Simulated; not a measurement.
## Charge state −2 of V_Ga in GaP (F-43m)

Aim: the structure, spin and electronic states of V_Ga in GaP (F-43m) with charge −2. The model is a cell of 54 host atoms with 1 Ga taken out.

Program: an electronic-structure code. Level of theory: plane-wave PAW DFT, r2SCAN and HSE06; relaxation and single points of a defect supercell at fixed charge in a uniform background. Results are calculated unless marked as measured.

This is a report of a sequence of runs, with most program output left out.

### 1. Starting point

The cell holds 53 atoms: 26 Ga and 27 P. Cell: a = 11.565 Å, b = 11.565 Å, c = 11.565 Å, α = 60.0°, β = 60.0°, γ = 60.0°. It derives from GaP (space group F-43m). Nearest the centre at fractional (0.667, 0.333, 0.667): P28 at 2.36 Å, P24 at 2.36 Å, P40 at 2.36 Å, P22 at 2.36 Å, Ga41 at 3.85 Å, Ga37 at 3.85 Å, Ga43 at 3.85 Å, Ga5 at 3.85 Å. The cell carries charge −2.

As a file:

```xyz
53
Lattice="0.0000 8.1774 8.1774 8.1774 0.0000 8.1774 8.1774 8.1774 0.0000" Properties=species:S:1:pos:R:3 pbc="T T T"
Ga    0.0000    0.0000    0.0000
P     4.0887    4.0887    4.0887
Ga    2.7258    2.7258    0.0000
P     6.8145    6.8145    4.0887
Ga    5.4517    5.4517    0.0000
P     9.5404    9.5404    4.0887
Ga    2.7258    0.0000    2.7258
P     6.8145    4.0887    6.8145
Ga    5.4516    2.7258    2.7258
P     9.5403    6.8145    6.8145
Ga    8.1774    5.4517    2.7258
P    12.2662    9.5404    6.8145
Ga    5.4517    0.0000    5.4517
P     9.5404    4.0887    9.5404
Ga    8.1774    2.7258    5.4517
P    12.2662    6.8145    9.5404
Ga   10.9033    5.4517    5.4517
P    14.9920    9.5404    9.5404
Ga    0.0000    2.7258    2.7258
P     4.0887    6.8145    6.8145
Ga    2.7258    5.4516    2.7258
P     6.8145    9.5403    6.8145
Ga    5.4517    8.1774    2.7258
P     9.5404   12.2662    6.8145
Ga    2.7258    2.7258    5.4516
P     6.8145    6.8145    9.5403
Ga    5.4516    5.4516    5.4516
P     9.5403    9.5403    9.5403
Ga    8.1774    8.1774    5.4516
P    12.2662   12.2662    9.5403
Ga    5.4517    2.7258    8.1774
P     9.5404    6.8145   12.2662
Ga    8.1774    5.4516    8.1774
P    12.2662    9.5403   12.2662
Ga   10.9033    8.1774    8.1774
P    14.9920   12.2662   12.2662
Ga    0.0000    5.4517    5.4517
P     4.0887    9.5404    9.5404
Ga    2.7258    8.1774    5.4517
P     6.8145   12.2662    9.5404
Ga    5.4517   10.9033    5.4517
P     9.5404   14.9920    9.5404
Ga    2.7258    5.4517    8.1774
P     6.8145    9.5404   12.2662
Ga    5.4516    8.1774    8.1774
P     9.5403   12.2662   12.2662
P    12.2662   14.9920   12.2662
Ga    5.4517    5.4517   10.9033
P     9.5404    9.5404   14.9920
Ga    8.1774    8.1774   10.9033
P    12.2662   12.2662   14.9920
Ga   10.9033   10.9033   10.9033
P    14.9920   14.9920   14.9920
```

Known beforehand: the electronic dielectric constant, 10.68, and the static one, 12.72, computed on the host (DFPT, PBEsol).

The cell's shortest repeat is 11.6 Å.

Spin is on, and the cell's moment is fixed at 1 μB.

### 2. Relaxing the atoms, r2SCAN

Random displacements of about 0.05 Å break the site symmetry at the start, so that the relaxation can reach a distorted minimum if there is one. Forces are taken on a 2×2×2 shifted mesh. The cell holds 2 electrons more than the neutral one, with a uniform background that keeps it neutral on the whole. The electron count is odd, so at least one spin is unpaired; this run locks the moment at 1 μB.

qm2_M1.relax/input.yaml

```yaml
crystal:
  lattice:
    - [0.0, 2.7258125, 2.7258125]
    - [2.7258125, 0.0, 2.7258125]
    - [2.7258125, 2.7258125, 0.0]
  atoms:
    - { symbol: Ga, position: [0.0, 0.0, 0.0] }
    - { symbol: P, position: [0.75, 0.75, 0.75] }
  supercell: [3, 3, 3]
  defects: [{ vacancy: 46 }]
total_charge: -2
basis:
  ecutwfc: 500
  xc_grid: 2
hamiltonian:
  xc: r2scan
  pseudopotentials: { kind: paw, paw: { folder: soft_1 } }
kpoints:
  mp_grid: { grid: [2, 2, 2], shift: [0.5, 0.5, 0.5] }
magnetization:
  spin_polarized: true
  initial_magnetization: 1
  spin_locking: { lock_magnetization: hard }
scf:
  occupations: { method: fixed }
  max_iter: 60
output:
  forces: true
  charged_corrections:
    epsilon: 10.68
    static_epsilon: 12.72
    defect_position: [0.666667, 0.333333, 0.666667]
relax:
  f_tol: 0.02
  max_steps: 60
  random_displacement: { amplitude: 0.05, seed: 2685 }
checkpoint:
  write: "../qm2_M1.relax.run"
  compress: false
  write_wavefunctions: true
  write_every: 100000
```

The run is started by

```
$ dft run input.yaml --threads 32 --pin off --max-ram 84787MiB --backend cuda --events-out ev --progress --plain --runs-dir out --max-vram 78GiB
```

Wall time 21 s (1 × NVIDIA GB200 with 32 threads of Arm Neoverse V2, shared host); peak memory 5 GiB.

The steps of the relaxation:

| step | energy less that of the first step (eV) | largest force component (eV/Å) |
| --- | --- | --- |
| 1 | 0.0000 | 1.2192 |
| 2 | -1.1686 | 0.4501 |
| 3 | -1.2569 | 0.0717 |
| 4 | -1.2635 | 0.0191 |

The atoms that moved most (Å, from the sites as typed, ahead of the random displacement, the mean shift of all atoms taken out):

| atom | dx | dy | dz | length |
| --- | --- | --- | --- | --- |
| P22 | 0.129 | 0.123 | 0.123 | 0.217 |
| P40 | 0.102 | -0.091 | -0.091 | 0.164 |
| P24 | -0.067 | -0.078 | 0.084 | 0.133 |
| P28 | -0.065 | 0.086 | -0.076 | 0.132 |
| Ga45 | 0.060 | 0.064 | -0.084 | 0.121 |
| Ga41 | 0.061 | -0.080 | 0.063 | 0.119 |
| Ga29 | -0.086 | 0.060 | 0.054 | 0.118 |
| Ga11 | -0.066 | -0.047 | -0.041 | 0.091 |

The largest force component ends at 0.0191 eV/Å, within the tolerance of 0.02 eV/Å. The energy fell by 1.26 eV, counted from the randomly displaced start.

The atoms nearest to the centre after the run:

| atom | distance (Å) |
| --- | --- |
| P22 | 2.149 |
| P40 | 2.197 |
| P28 | 2.223 |
| P24 | 2.228 |
| Ga45 | 3.772 |
| Ga41 | 3.775 |
| Ga29 | 3.779 |
| Ga50 | 3.780 |
| Ga9 | 3.785 |
| Ga35 | 3.788 |
| Ga5 | 3.790 |
| Ga11 | 3.790 |
| Ga37 | 3.791 |
| Ga25 | 3.795 |
| Ga52 | 3.797 |
| Ga43 | 3.799 |

### 3. Single point

This run also reports how far each state near the gap is spread, and the spin density at the nuclei.

qm2_M1.semi/input.yaml

```yaml
crystal:
  checkpoint: "../qm2_M1.relax.run"
  host: checkpoint
total_charge: -2
basis:
  ecutwfc: 500
  xc_grid: 2
hamiltonian:
  xc: r2scan
  pseudopotentials: { kind: paw, paw: { folder: soft_1 } }
kpoints:
  mp_grid: { grid: [2, 2, 2], shift: [0.5, 0.5, 0.5] }
magnetization:
  spin_polarized: true
  initial_magnetization: 1
  spin_locking: { lock_magnetization: hard }
scf:
  occupations: { method: fermi_dirac, width: 0.01 }
  max_iter: 60
output:
  forces: true
  charged_corrections:
    epsilon: 10.68
    static_epsilon: 12.72
    defect_position: [0.666667, 0.333333, 0.666667]
  eigenvalues: true
  eigenstates: { localisation: true }
  efg: {}
checkpoint:
  read: "../qm2_M1.relax.run"
  write: "../qm2_M1.semi.run"
  compress: false
  write_wavefunctions: false
  write_every: 100000
```

Run time: 9.2 s. Hardware: 1 × NVIDIA GB200 with 32 threads; peak memory 3.3 GiB; 1.9 min of CPU time.

From eigenstates.tsv, first k-point; energies on the run's zero. The participation number counts the atoms that a state is spread over, of 53; bands count from 0.

| spin | band | energy (eV) | occupation | participation | largest share on | share |
| --- | --- | --- | --- | --- | --- | --- |
| down | 230 | 5.732 | 1.00 | 38.1 | P40 | 0.04 |
| down | 231 | 5.921 | 1.00 | 34.5 | P22 | 0.07 |
| down | 232 | 5.927 | 1.00 | 34.0 | P22 | 0.07 |
| down | 233 | 6.323 | 1.00 | 34.5 | P40 | 0.06 |
| down | 234 | 6.330 | 1.00 | 34.7 | P28 | 0.05 |
| down | 235 | 6.560 | 1.00 | 5.7 | P22 | 0.39 |
| down | 236 | 7.081 | 0.00 | 7.8 | P40 | 0.31 |
| down | 237 | 7.126 | 0.00 | 7.2 | P28 | 0.26 |
| down | 238 | 8.711 | 0.00 | 47.3 | Ga21 | 0.03 |
| down | 239 | 8.786 | 0.00 | 51.4 | Ga31 | 0.03 |
| down | 240 | 8.787 | 0.00 | 51.5 | Ga1 | 0.03 |
| up | 232 | 5.895 | 1.00 | 33.9 | P22 | 0.07 |
| up | 233 | 6.231 | 1.00 | 26.8 | P28 | 0.10 |
| up | 234 | 6.241 | 1.00 | 28.4 | P40 | 0.11 |
| up | 235 | 6.490 | 1.00 | 5.2 | P22 | 0.41 |
| up | 236 | 6.773 | 1.00 | 12.6 | P28 | 0.20 |
| up | 237 | 6.795 | 1.00 | 11.5 | P40 | 0.24 |
| up | 238 | 8.703 | 0.00 | 47.4 | Ga21 | 0.03 |
| up | 239 | 8.775 | 0.00 | 51.7 | Ga15 | 0.02 |
| up | 240 | 8.776 | 0.00 | 51.7 | Ga1 | 0.02 |
| up | 241 | 8.866 | 0.00 | 49.5 | Ga13 | 0.03 |
| up | 242 | 9.083 | 0.00 | 41.4 | Ga33 | 0.03 |

The largest moments in the atoms' spheres: P28 0.14, P24 0.13, P40 0.10, P32 0.04, P16 0.03, P2 0.03 μB.

Contact couplings A = (2/3) μ0 ge μB gN μN ρs / (2S h), for each element's most abundant magnetic isotope:

| atom | isotope | distance from the centre (Å) | contact spin density (e/Å³) | A (MHz) |
| --- | --- | --- | --- | --- |
| P28 | 31P | 2.22 | 1.13 | 303.8 |
| P24 | 31P | 2.23 | 1.09 | 291.3 |
| P40 | 31P | 2.20 | 0.902 | 242.0 |
| Ga50 | 69Ga | 3.78 | -0.279 | -44.5 |
| Ga37 | 69Ga | 3.79 | -0.270 | -43.1 |
| Ga35 | 69Ga | 3.79 | -0.256 | -40.9 |
| Ga25 | 69Ga | 3.80 | -0.242 | -38.5 |
| Ga5 | 69Ga | 3.79 | -0.201 | -32.1 |
| Ga9 | 69Ga | 3.79 | -0.198 | -31.5 |
| Ga52 | 69Ga | 3.80 | -0.197 | -31.3 |

### 4. Single point on the relaxed structure, HSE06

Exact exchange opens the gap and lessens the self-interaction that spreads bound carriers; this run is a single point, since a relaxation would cost many times more. This run also reports how far each state near the gap is spread, and the spin density at the nuclei.

qm2_M1.hybm/input.yaml, as its differences from qm2_M1.semi/input.yaml of step 3:

```diff
@@ -5,6 +5,6 @@
 basis:
-  ecutwfc: 500
+  ecutwfc: 420
   xc_grid: 2
 hamiltonian:
-  xc: r2scan
+  xc: hse06
   pseudopotentials: { kind: paw, paw: { folder: soft_1 } }
@@ -29,4 +29,3 @@
 checkpoint:
-  read: "../qm2_M1.relax.run"
-  write: "../qm2_M1.semi.run"
+  write: "../qm2_M1.hybm.run"
   compress: false
```

Wall time 60 s (1 × NVIDIA GB200 with 32 threads); peak memory 5 GiB.

Under HSE06 at a 2×2×2 shifted mesh the largest force component on this structure is 0.12 eV/Å, so it isn't at rest in these settings.

The largest moments in the atoms' spheres: P28 0.17, P24 0.11, P40 0.10, P32 0.04, P16 0.04, P2 0.02 μB.

Contact couplings A = (2/3) μ0 ge μB gN μN ρs / (2S h), for each element's most abundant magnetic isotope:

| atom | isotope | distance from the centre (Å) | contact spin density (e/Å³) | A (MHz) |
| --- | --- | --- | --- | --- |
| P28 | 31P | 2.22 | 1.17 | 315.2 |
| P24 | 31P | 2.23 | 0.773 | 207.4 |
| P40 | 31P | 2.20 | 0.754 | 202.3 |
| Ga50 | 69Ga | 3.78 | -0.415 | -66.1 |
| Ga35 | 69Ga | 3.79 | -0.405 | -64.5 |

From the caveats of place-levels on the HSE06 run of this state at a 2×2×2 shifted mesh, each cut to its opening words:

- charge −2 (1 μB): how wide its charge is, is not read beside other atoms or cores, and a band state would take no correction
- charge −2 (1 μB): flagged: filled band counts differ across k points
- charge −2 (1 μB): flagged: stability check not made

### 5. Summary of results

| Quantity | Value |
| --- | --- |
| charge | −2 |
| total moment | 1.00 μB, locked in the input |
| energy gained in the first finished relaxation of this state as set up | 1.26 eV, from the randomly displaced start |
| largest displacement from the ideal sites (r2SCAN) | 0.22 Å |
| atoms nearest to the centre (r2SCAN) | P 2.15, P 2.20, P 2.22, P 2.23, Ga 3.77, Ga 3.78, Ga 3.78, Ga 3.78, Ga 3.79, Ga 3.79, Ga 3.79, Ga 3.79, Ga 3.79, Ga 3.80 Å |
| correction by place-levels, image charge and alignment (HSE06) | 1.12 eV |
| states at the filling edge (r2SCAN, 2×2×2 shifted mesh) | filled in part |
| largest moment in an atom's sphere (r2SCAN, 2×2×2 shifted mesh) | 0.14 μB on P28, 2.2 Å from the centre; 1 other comes within a tenth of that |
| states at the filling edge (HSE06, 2×2×2 shifted mesh) | highest filled above lowest empty |
| largest moment in an atom's sphere (HSE06, 2×2×2 shifted mesh) | 0.17 μB on P28, 2.2 Å from the centre |

In words: At charge −2 the cell relaxes by 1.26 eV from its start (a figure that depends in part on that start) in its first finished relaxation; after the last one (r2SCAN) atoms stand up to 0.22 Å from the ideal sites. place-levels (HSE06) holds charge −2 at 1 μB, and puts (−1/−2) at 0.89 eV and (−2/−3) at 1.16 eV above the valence top, with a gap of 2.29 eV. The energy fell by 1.263 eV from the randomly displaced start; against the sites as typed, P22 ends farthest off, by 0.22 Å, once the mean shift is taken out. Under r2SCAN at a 2×2×2 shifted mesh, some levels at the filling edge are filled in part, under a smearing of 0.01 eV. Under HSE06 at a 2×2×2 shifted mesh, the highest filled level lies above the lowest empty one, over k-points or spin channels, under a smearing of 0.01 eV. Limits (r2SCAN results): r2SCAN makes the gap too small and tends to spread out bound carriers.

[Logs are printed without paths, hosts, clocks, repeated set-up lines and the standing remarks that a program may print on its own settings, such as how far it seeks lower states.]

[Hosts, paths, dates, database ids (printed as entryN), source tags and the programs' standing remarks are cut or masked in the printed files.]

[A defect's name tells the site on which it was built; relaxed atoms can leave that site.]

[For some hosts the program warned that the k-mesh of the response run may be too coarse for force constants and the static dielectric constant; such warnings are not shown here.]
